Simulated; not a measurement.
# NaCrO2 (R-3m): phonons up a ladder of methods, part 3 of 4

Which level is worth its cost for the vibrations of NaCrO2 (R-3m)?

DFT PBEsol, scalar-relativistic, plane waves, PAW; PAW set soft_1 (the session's first sound run).

So far. Step 7 (The orders compared): The start carried on is the antiferromagnetic, q = (0, 0, 0.5) one. Step 9 (Relaxing to small forces for the phonons): The largest force component left is 0.15 meV/Å and the pressure is -0.001 GPa, within the tolerances set. The cell now holds 9.97 Å³/atom. Within 0.01 Å the structure now has space group C2/m, not the R-3m of the start.

### Step 10. Phonons at this level, level PBEsol, PAW; PAW set soft 1

Phonons at the base level, against which the other rungs are read.

Input file input.yaml:

```yaml
crystal:
  lattice:
    - [2.9785473711, 0.0, 0.0]
    - [0.0, 5.0385455574, -0.0257337141]
    - [1.4892736855, 0.8136522385, 5.3097666539]
  atoms:
    - { symbol: Na, position: [0.25, 0.75, 0.5] }
    - { symbol: Na, position: [0.75, 0.25, 0.5] }
    - { symbol: Cr, position: [0.0, 0.0, 0.0], spin: 2.52 }
    - { symbol: Cr, position: [0.5, 0.5, 0.0], spin: -2.52 }
    - { symbol: O, position: [0.5993802497, 0.8683058011, 0.8012395005] }
    - { symbol: O, position: [0.0993802497, 0.3683058011, 0.8012395005] }
    - { symbol: O, position: [0.9006197503, 0.6316941989, 0.1987604995] }
    - { symbol: O, position: [0.4006197503, 0.1316941989, 0.1987604995] }
kpoints:
  mp_grid: { grid: [8, 6, 8] }
hamiltonian:
  xc: pbesol
  pseudopotentials: { kind: paw, paw: { folder: soft_1 }, xc_functional: pbe }
scf:
  occupations: { method: gaussian, width: 0.02 }
output:
  eigenvalues: true
  populations: true
magnetization:
  spin_polarized: true
phonons:
  method: dfpt
  dielectric: true
  rigid_motions: translations
  raman: true
```

Started as:

```console
$ dft run input.yaml --threads 8 --pin off --max-ram 16384MiB --backend cpu --events-out ev --progress --plain --runs-dir out
```

Numbers of over 12 decimals in the logs are rounded to 6 here.

The program printed:

```text
Warning: crystal.symmetry: narrowed to the stabiliser of the run's FFT grids — unitary ops 4 → 2. A phonons.method: dfpt run fills in the rows of the dynamical matrix that it does not solve by its symmetry operations, which is exact only for operations that map its FFT grids onto themselves: filled in by any other, the frequencies could depend on the order in which like atoms are typed, or, by more than the grids' own error, on where the crystal sits among the grids' points. Excluded: 2 operations. The run can therefore solve more perturbations, solve them on more k-points, or both, and cost more. [rest of the remark cut]
[...]
Crystal: 8 atoms, lattice volume = 79.749 Å³
Basis set: ecut = 420 eV, 1555 PW (Γ), exchange–correlation on 40×72×80 points (8 copies of the dense FFT grid, shifted against one another)
Bands: 46, of which v1, the nominal top of the filled ones, is band 35 counted from 1 (34 counted from 0)
Symmetry: 4 space group operations
[...]
k-points: 114 of 384
[...]
Starting moments: Σ|m| = 5.04 μB on 2 of 8 sites
[...]
SCF 1 converged in 11 iterations: F = -11898.745807 eV  dr2 = 1.47e-9
[...]
a single point of the input's cell can leave the moments in the input for a lower state (scf.lower_state_search): this run first made a single point of its cell. This run's own SCFs start from the density of the state that the single point found, with the moments in the input. The single point stayed on the moments in the input.
k-points: 196 of 384 (irreducible under 1 space group operation, time reversal used)
[...]
Stability of the state it starts from, as read at its close in the collinear treatment: not read negative (Ritz values of 1 − χ₀K, real part plus size of imaginary part, from 0.94 to 0.99, by its mixing steps under the symmetry group of the SCF that read it); its run was given moments
[...]
SCF iter   5: F=-11898.745807 eV  HF=-11898.745807 eV  |F-HF|=3.64e-12  |Δ(HF+E_count)|=    0.00e0  Δρ=6.22e-8 (↑6.22e-8 ↓6.22e-8)  dr2=9.84e-12  dr2_m=6.09e-13  M=0.000 μB ∫|m|=5.839 μB  ethr=1.00e-12  ⟨swp⟩=4.0  Hψ=35079  notcnv=0
SCF 2 converged in 5 iterations: F = -11898.745807 eV  dr2 = 9.84e-12
NSCF: frozen V_eff on 3 k-points
DFPT response loops at Γ: preconditioner auto → Resta (q_TF=auto, 2.670 Å⁻¹)  ε∞=6.3 (no band partly filled); β = 1.00, the filter's whole step (`scf.mixing.beta` (0.30) is not read by the response loops at its default; to damp them type it under 1.00, their step now; it binds the ground state too); Broyden in place of MSR1
── the response to a field inside a basis, on 8×6×8 k-points: an SCF that follows is theirs, and a resumed run solves both again ──
Bands: 36, of which v1, the nominal top of the filled ones, is band 35 counted from 1 (34 counted from 0)
k-points: 192 of 384 (irreducible under 2 space group operations)
[...]
Eigensolver: Dense (384 Hₖ)
SCF iter   1: F=—  HF=-11898.676022 eV  |F-HF|=—  |Δ(HF+E_count)|=         —  Δρ=1.95e-4 (↑1.95e-4 ↓1.95e-4)  dr2=2.38e-5  dr2_m=3.53e-6  M=0.000 μB ∫|m|=5.839 μB  β_m=0.30  ethr=1.00e-1
[...]
SCF iter   7: F=-11898.676055 eV  HF=-11898.676055 eV  |F-HF|=1.09e-11  |Δ(HF+E_count)|=  6.37e-10  Δρ=1.41e-7 (↑1.41e-7 ↓1.41e-7)  dr2=7.95e-11  dr2_m=4.19e-13  M=0.000 μB ∫|m|=5.839 μB  ethr=2.47e-12
SCF 1 converged in 7 iterations: F = -11898.676055 eV  dr2 = 7.95e-11
[...]
SCF converged after 5 iterations
Magnetization: 0.0000 μB (35.0000 up, 35.0000 down)
Absolute magnetization: 5.8624 μB (∫|ρ↑−ρ↓|, with the PAW one-centre terms)
[...]
Per-site moments (μB) at R_I (Å): [(8.299183647216647e-16, 0.959087), (-8.299462782054638e-16, 0.959087), (2.289032, 0.825366), (-2.289032, 0.825366), (0.00876235, 0.825366), (-0.00876235, 0.825366), (-0.00876235, 0.825366), (0.00876235, 0.825366)]
Free energy (F): -11898.745807 eV
[...]
Internal energy: -11898.745807 eV  (E = F + TS)
E sigma→0 (E₀):  -11898.745807 eV
Fermi energy:    11.581948 eV
[...]
--- Band table (eV; the first three rows and the last of 392) ---
  k-point 0 ↑: bands = [... 31 lower, 8.4412, 9.8509, 10.0616, 10.4934, 12.5624, 12.7761, 13.1185, 13.6470, ... 7 higher]
  k-point 1 ↑: bands = [... 31 lower, 8.4309, 9.8384, 10.0625, 10.5080, 12.5524, 12.7768, 13.1325, 13.6510, ... 7 higher]
  k-point 2 ↑: bands = [... 31 lower, 8.4079, 9.8037, 10.0647, 10.5329, 12.5239, 12.7785, 13.1632, 13.6584, ... 7 higher]
  k-point 195 ↓: bands = [... 31 lower, 7.3475, 9.8459, 10.2355, 10.4827, 12.5379, 12.9591, 13.4986, 13.5969, ... 7 higher]
--- Phonons (Γ-DFPT): 15 representative perturbations + reference, on 196 of 384 k-points (Σ response iterations 51) ---
  ASR residual: 6.219e-5 → 0.000e0 eV/Å²; symmetrization residual: 6.026e-6 eV/Å²
  The last average, over the group as it would stand without the narrowing to the FFT grids, took up to 4.434e-6 eV/Å² of the zone centre's force constants
  ASR residual per site (eV/Å²): 6.22e-5 6.22e-5 4.02e-5 3.96e-5 2.94e-5 2.33e-5 2.33e-5 2.94e-5
  Γ frequencies (cm⁻¹): 0.00 0.00 0.00 187.53 192.00 192.16 192.54 228.37 239.87 279.17 294.99 304.48 434.09 434.35 434.76 442.00 444.83 448.81 449.32 459.68 489.97 549.28 551.02 554.42
  ε∞ (high-frequency dielectric tensor):
        5.968159    -0.000000     0.000000
       -0.000000     6.412249     0.005870
        0.000000     0.005870     3.447369
  ε⁰ (static dielectric tensor: ions relaxed, cell fixed):
       12.046275    -0.000000     0.000000
       -0.000000    12.219757     0.495016
        0.000000     0.495016     6.251048
  ε⁰ − ε∞ (ionic part):
        6.078116    -0.000000     0.000000
       -0.000000     5.807508     0.489146
        0.000000     0.489146     2.803679
  softest optical mode at Γ: 187.53 cm⁻¹; the repairs (sum rule, projections) moved no ω² at Γ by more than (2.25 cm⁻¹)²
  Born effective charges Z* (e; rows j = field, columns β = displacement):
    site 0:
         0.95893   -0.00000   -0.00000
        -0.00000    0.95949    0.00354
        -0.00000    0.00420    1.51048
    site 1:
         0.95893   -0.00000   -0.00000
        -0.00000    0.95949    0.00354
        -0.00000    0.00420    1.51048
    site 2:
         3.54364   -0.00000    0.00000
        -0.00000    3.51683    0.24145
         0.00000    0.04753    1.17666
    site 3:
         3.54364   -0.00000    0.00000
        -0.00000    3.51683    0.24145
         0.00000    0.04753    1.17666
    site 4:
        -2.25128    0.00000   -0.00000
         0.00000   -2.23816   -0.12250
        -0.00000   -0.02586   -1.34357
    site 5:
        -2.25128    0.00000   -0.00000
         0.00000   -2.23816   -0.12250
        -0.00000   -0.02586   -1.34357
    site 6:
        -2.25128    0.00000   -0.00000
         0.00000   -2.23816   -0.12250
        -0.00000   -0.02586   -1.34357
    site 7:
        -2.25128    0.00000   -0.00000
         0.00000   -2.23816   -0.12250
        -0.00000   -0.02586   -1.34357
  Z* charge neutrality: 4.349e-3 e pre-enforcement
  solved inside a basis spanned on kpoints, on 8×6×8 k-points: ε∞ is read to err by 2.6e-2, Z* by 1.8e-2 e (field_mesh: kpoints solves on kpoints); Z* is corrected for what the basis lacks
  Raman tensors (in the event stream and the table raman_tensors.tsv): an entry may err by 1.4e-1 Å², one of the second-order susceptibility by 2.1e-19 pm/V (basis, points and sum rule); their sum over the sites missed zero by 4.441e-16 Å² ahead of its enforcement
  optical modes at Γ without the LO–TO term, one row a degenerate level:
      ω (cm⁻¹)  modes    IR ((D/Å)²/amu)  static Raman (Å⁴/amu)  depolarisation
        187.53      1             0.4777                 0.0000               —
        192.00      1             0.5170                 0.0000               —
        192.16      1             0.0000                 0.0000               —
        192.54      1             0.0000                 0.0000               —
        228.37      1             0.0000                 0.0000               —
        239.87      1             0.0000                 0.0000               —
        279.17      1             0.0000                 0.0000               —
        294.99      1             0.0000                 0.0000               —
        304.48      1             6.7885                 0.0000               —
        434.09      1             0.0000                 5.1152           0.750
        434.35      1             0.0000                 0.0000               —
        434.76      1             0.0000                 0.0000               —
        442.00      1            41.7454                 0.0000               —
        444.83      1             0.0000                77.2291           0.321
        448.81      1            40.3916                 0.0000               —
        449.32      1             0.0000                 0.0000               —
        459.68      1             0.0000                 0.0000               —
        489.97      1             0.0000                 0.0000               —
        549.28      1             0.0000                 0.0000               —
        551.02      1            10.3849                 0.0000               —
        554.42      1             0.0000               100.0515           0.076
  optical modes at Γ + LO–TO along q̂ = [1.0000, 0.0000, 0.0000]:
      ω (cm⁻¹)  modes    IR ((D/Å)²/amu)  static Raman (Å⁴/amu)  depolarisation
        190.14      1             0.1007                 0.0000               —
        192.00      1             0.5170                 0.0000               —
        192.16      1             0.0000                 0.0000               —
        192.54      1             0.0000                 0.0000               —
        228.37      1             0.0000                 0.0000               —
        239.87      1             0.0000                 0.0000               —
        279.17      1             0.0000                 0.0000               —
        294.99      1             0.0000                 0.0000               —
        304.48      1             6.7885                 0.0000               —
        434.09      1             0.0000                 5.1152           0.750
        434.35      1             0.0000                 0.0000               —
        434.76      1             0.0000                 0.0000               —
        444.83      1             0.0000                77.2291           0.321
        448.81      1            40.3916                 0.0000               —
        449.32      1             0.0000                 0.0000               —
        459.68      1             0.0000                 0.0000               —
        489.97      1             0.0000                 0.0000               —
        549.28      1             0.0000                 0.0000               —
        551.02      1            10.3849                 0.0000               —
        554.42      1             0.0000               100.0515           0.076
        619.35      1            42.1225                 0.0000               —
  optical modes at Γ + LO–TO along q̂ = [0.0000, 1.0000, 0.0000]:
      ω (cm⁻¹)  modes    IR ((D/Å)²/amu)  static Raman (Å⁴/amu)  depolarisation
        187.53      1             0.4777                 0.0000               —
        192.16      1             0.0000                 0.0000               —
        192.54      1             0.0000                 0.0000               —
        194.73      1             0.1237                 0.0000               —
[...]
434.09      1             0.0000                 5.1152           0.750
[...]
444.83      1             0.0000                77.2291           0.321
[...]
554.42      1             0.0000               100.0515           0.076
[...]
optical modes at Γ + LO–TO along q̂ = [0.0000, 0.0000, 1.0000]:
      ω (cm⁻¹)  modes    IR ((D/Å)²/amu)  static Raman (Å⁴/amu)  depolarisation
[...]
279.17      1             0.0000                 0.0000               —
        294.99      1             0.0000                 0.0000               —
        358.63      1             3.0850                 0.0000               —
        434.09      1             0.0000                 5.1152           0.750
        434.35      1             0.0000                 0.0000               —
        434.76      1             0.0000                 0.0000               —
        442.00      1            41.7454                 0.0000               —
        444.83      1             0.0000                77.2291           0.321
        449.32      1             0.0000                 0.0000               —
        452.63      1            41.3954                 0.0000               —
        459.68      1             0.0000                 0.0000               —
        489.97      1             0.0000                 0.0000               —
        549.28      1             0.0000                 0.0000               —
        554.42      1             0.0000               100.0515           0.076
        624.62      1            13.0876                 0.0000               —
--- Löwdin populations: 8 sites ---
  site symbol       q [e]    m [muB]
     0     Na      8.2619    -0.0000
     1     Na      8.2619    -0.0000
     2     Cr     12.9301     2.7038
     3     Cr     12.9301    -2.7038
     4      O      6.8296     0.0127
     5      O      6.8296    -0.0127
     6      O      6.8296    -0.0127
     7      O      6.8296     0.0127
  spilling = 0.004251 (of n_electrons = 70.000000)
```

It took 31 min on 8 threads of Intel Xeon at 2.70GHz, shared host; peak memory 6.8 GiB; 3.5 h of CPU time.

The column dr2 measures how far the density is from self-consistency, as an energy; F and HF (Harris–Foulkes) agree once it is small.

Numbers from this step:

```
site moments                                            : 8.30e-16, -8.30e-16, 2.289, -2.289, 0.008762, -0.008762, -0.008762, 0.008762 μB
sum-rule residual before enforcement                    : 6.22e-5 eV/Å²
miss of the charge sum rule                             : 0.004349 e
estimated error of the dielectric tensor                : 0.02598
estimated error of the Born charges                     : 0.01768 e
highest optical mode at the zone centre (no LO-TO term) : 554.4 cm⁻¹
lowest optical zone-centre mode                         : 187.5 cm⁻¹
mean high-frequency dielectric constant                 : 5.276
largest Born charge (third of the trace)                : 2.746 e
mean static dielectric constant                         : 10.17
top of the zone-centre spectrum with the field          : 624.6 cm⁻¹
```

Without the LO-TO term. Patterns of degenerate modes are one choice out of their space. Modes at Γ, with each element's share of the kinetic energy:

```csv
mode,frequency (cm⁻¹),Na %,Cr %,O %
1,0.0,21,49,30
2,0.0,21,49,30
3,0.0,21,49,30
4,187.5,77,20,3
5,192.0,77,19,3
6,192.2,0,81,19
7,192.5,98,0,2
8,228.4,0,69,31
9,239.9,99,0,1
10,279.2,0,95,5
11,295.0,99,0,1
12,304.5,78,11,11
13,434.1,0,0,100
14,434.4,0,19,81
15,434.8,2,0,98
16,442.0,1,32,67
17,444.8,0,0,100
18,448.8,1,33,66
19,449.3,1,0,99
20,459.7,0,3,97
21,490.0,0,33,67
22,549.3,1,0,99
23,551.0,0,40,60
24,554.4,0,0,100
```

Displacements in mode 4 (187.5 cm⁻¹), the largest set to 1:
```
Na1  1.00  0.00  0.00
Na2  1.00  0.00  0.00
Cr3 -0.33  0.00  0.00
Cr4 -0.34  0.00  0.00
O5  -0.17  0.00  0.00
O6  -0.17  0.00  0.00
O7  -0.17  0.00  0.00
O8  -0.17  0.00  0.00
```

Displacements in mode 24 (554.4 cm⁻¹), the largest set to 1:
```
Na1  0.00  0.00  0.00
Na2  0.00  0.00  0.00
Cr3  0.00  0.00  0.00
Cr4  0.00  0.00  0.00
O5   0.00 -0.04 -1.00
O6   0.00 -0.04 -1.00
O7   0.00  0.04  1.00
O8   0.00  0.04  1.00
```

Optical modes at the zone centre, without and with the macroscopic field of the longitudinal modes; each column is sorted by frequency, so a row need not hold one and the same mode. Modes with and without the field, by row:

```
rank among optical modes  no field (cm⁻¹)  q along (1, 0, 0) (cm⁻¹)  q along (0, 1, 0) (cm⁻¹)  q along (0, 0, 1) (cm⁻¹)
                       1            187.5                     190.1                     187.5                     187.5
                       2              192                       192                     192.2                       192
                       3            192.2                     192.2                     192.5                     192.2
                       4            192.5                     192.5                     194.7                     192.5
                       5            228.4                     228.4                     228.4                     228.4
                       6            239.9                     239.9                     239.9                     239.9
                       7            279.2                     279.2                     279.2                     279.2
                       8              295                       295                       295                       295
                       9            304.5                     304.5                     304.6                     358.6
                      10            434.1                     434.1                     434.1                     434.1
                      11            434.4                     434.4                     434.4                     434.4
                      12            434.8                     434.8                     434.8                     434.8
                      13              442                     444.8                       442                       442
                      14            444.8                     448.8                     444.8                     444.8
                      15            448.8                     449.3                     449.3                     449.3
                      16            449.3                     459.7                     459.7                     452.6
                      17            459.7                       490                       490                     459.7
                      18              490                     549.3                     543.9                       490
                      19            549.3                       551                     549.3                     549.3
                      20              551                     554.4                     554.4                     554.4
                      21            554.4                     619.4                     618.6                     624.6
```

High-frequency dielectric tensor:

```
5.97 0.00 0.00
0.00 6.41 0.01
0.00 0.01 3.45
```

Born charge (rows field, columns displacement) (e), principal values of the symmetric part by kind of site:

```csv
atom,atoms with these values,low,middle,high,mean
Na1,2,0.96,0.96,1.51,1.14
Cr3,2,1.17,3.53,3.54,2.75
O5,4,-2.25,-2.24,-1.34,-1.94
```

In full for Na1:

```
0.96 0.00 0.00
0.00 0.96 0.00
0.00 0.00 1.51
```

Transverse modes. Lines of the infrared spectrum (strongest = 100):

```
position (cm⁻¹)  lines merged  relative intensity
            188             1                 1.1
            192             3                 1.2
            228             1                 0.0
            240             1                 0.0
            279             1                 0.0
            295             1                 0.0
            304             1                  16
            434             2                 0.0
            435             1                 0.0
            442             1                 100
            445             1                 0.0
            449             2                  97
            460             1                 0.0
            490             1                 0.0
            549             1                 0.0
            551             1                  25
            554             1                 0.0
```

Activity x (w_L - w)^4 (n + 1)/w, 532 nm, 300 K; the tensors are static ones, while 532 nm light lies above the computed direct gap, where resonance would change the heights; modes without the macroscopic field alone. Lines of the Raman spectrum (strongest = 100):

```
position (cm⁻¹)  lines merged  relative intensity
            188             1                 0.0
            192             3                 0.0
            228             1                 0.0
            240             1                 0.0
            279             1                 0.0
            295             1                 0.0
            304             1                 0.0
            434             2                 6.8
            435             1                 0.0
            442             1                 0.0
            445             1                 100
            449             2                 0.0
            460             1                 0.0
            490             1                 0.0
            549             1                 0.0
            551             1                 0.0
            554             1                  96
```

Acoustic zeros apart, the lowest mode solved is real, 188 cm⁻¹.

[end of part 3 of 4]

[Logs are printed without paths, hosts, clocks, repeated set-up lines and the standing remarks that a program may print on its own settings, such as how far it seeks lower states.]

[Hosts, paths, dates, database ids (printed as entryN), source tags and the programs' standing remarks are cut or masked in the printed files.]
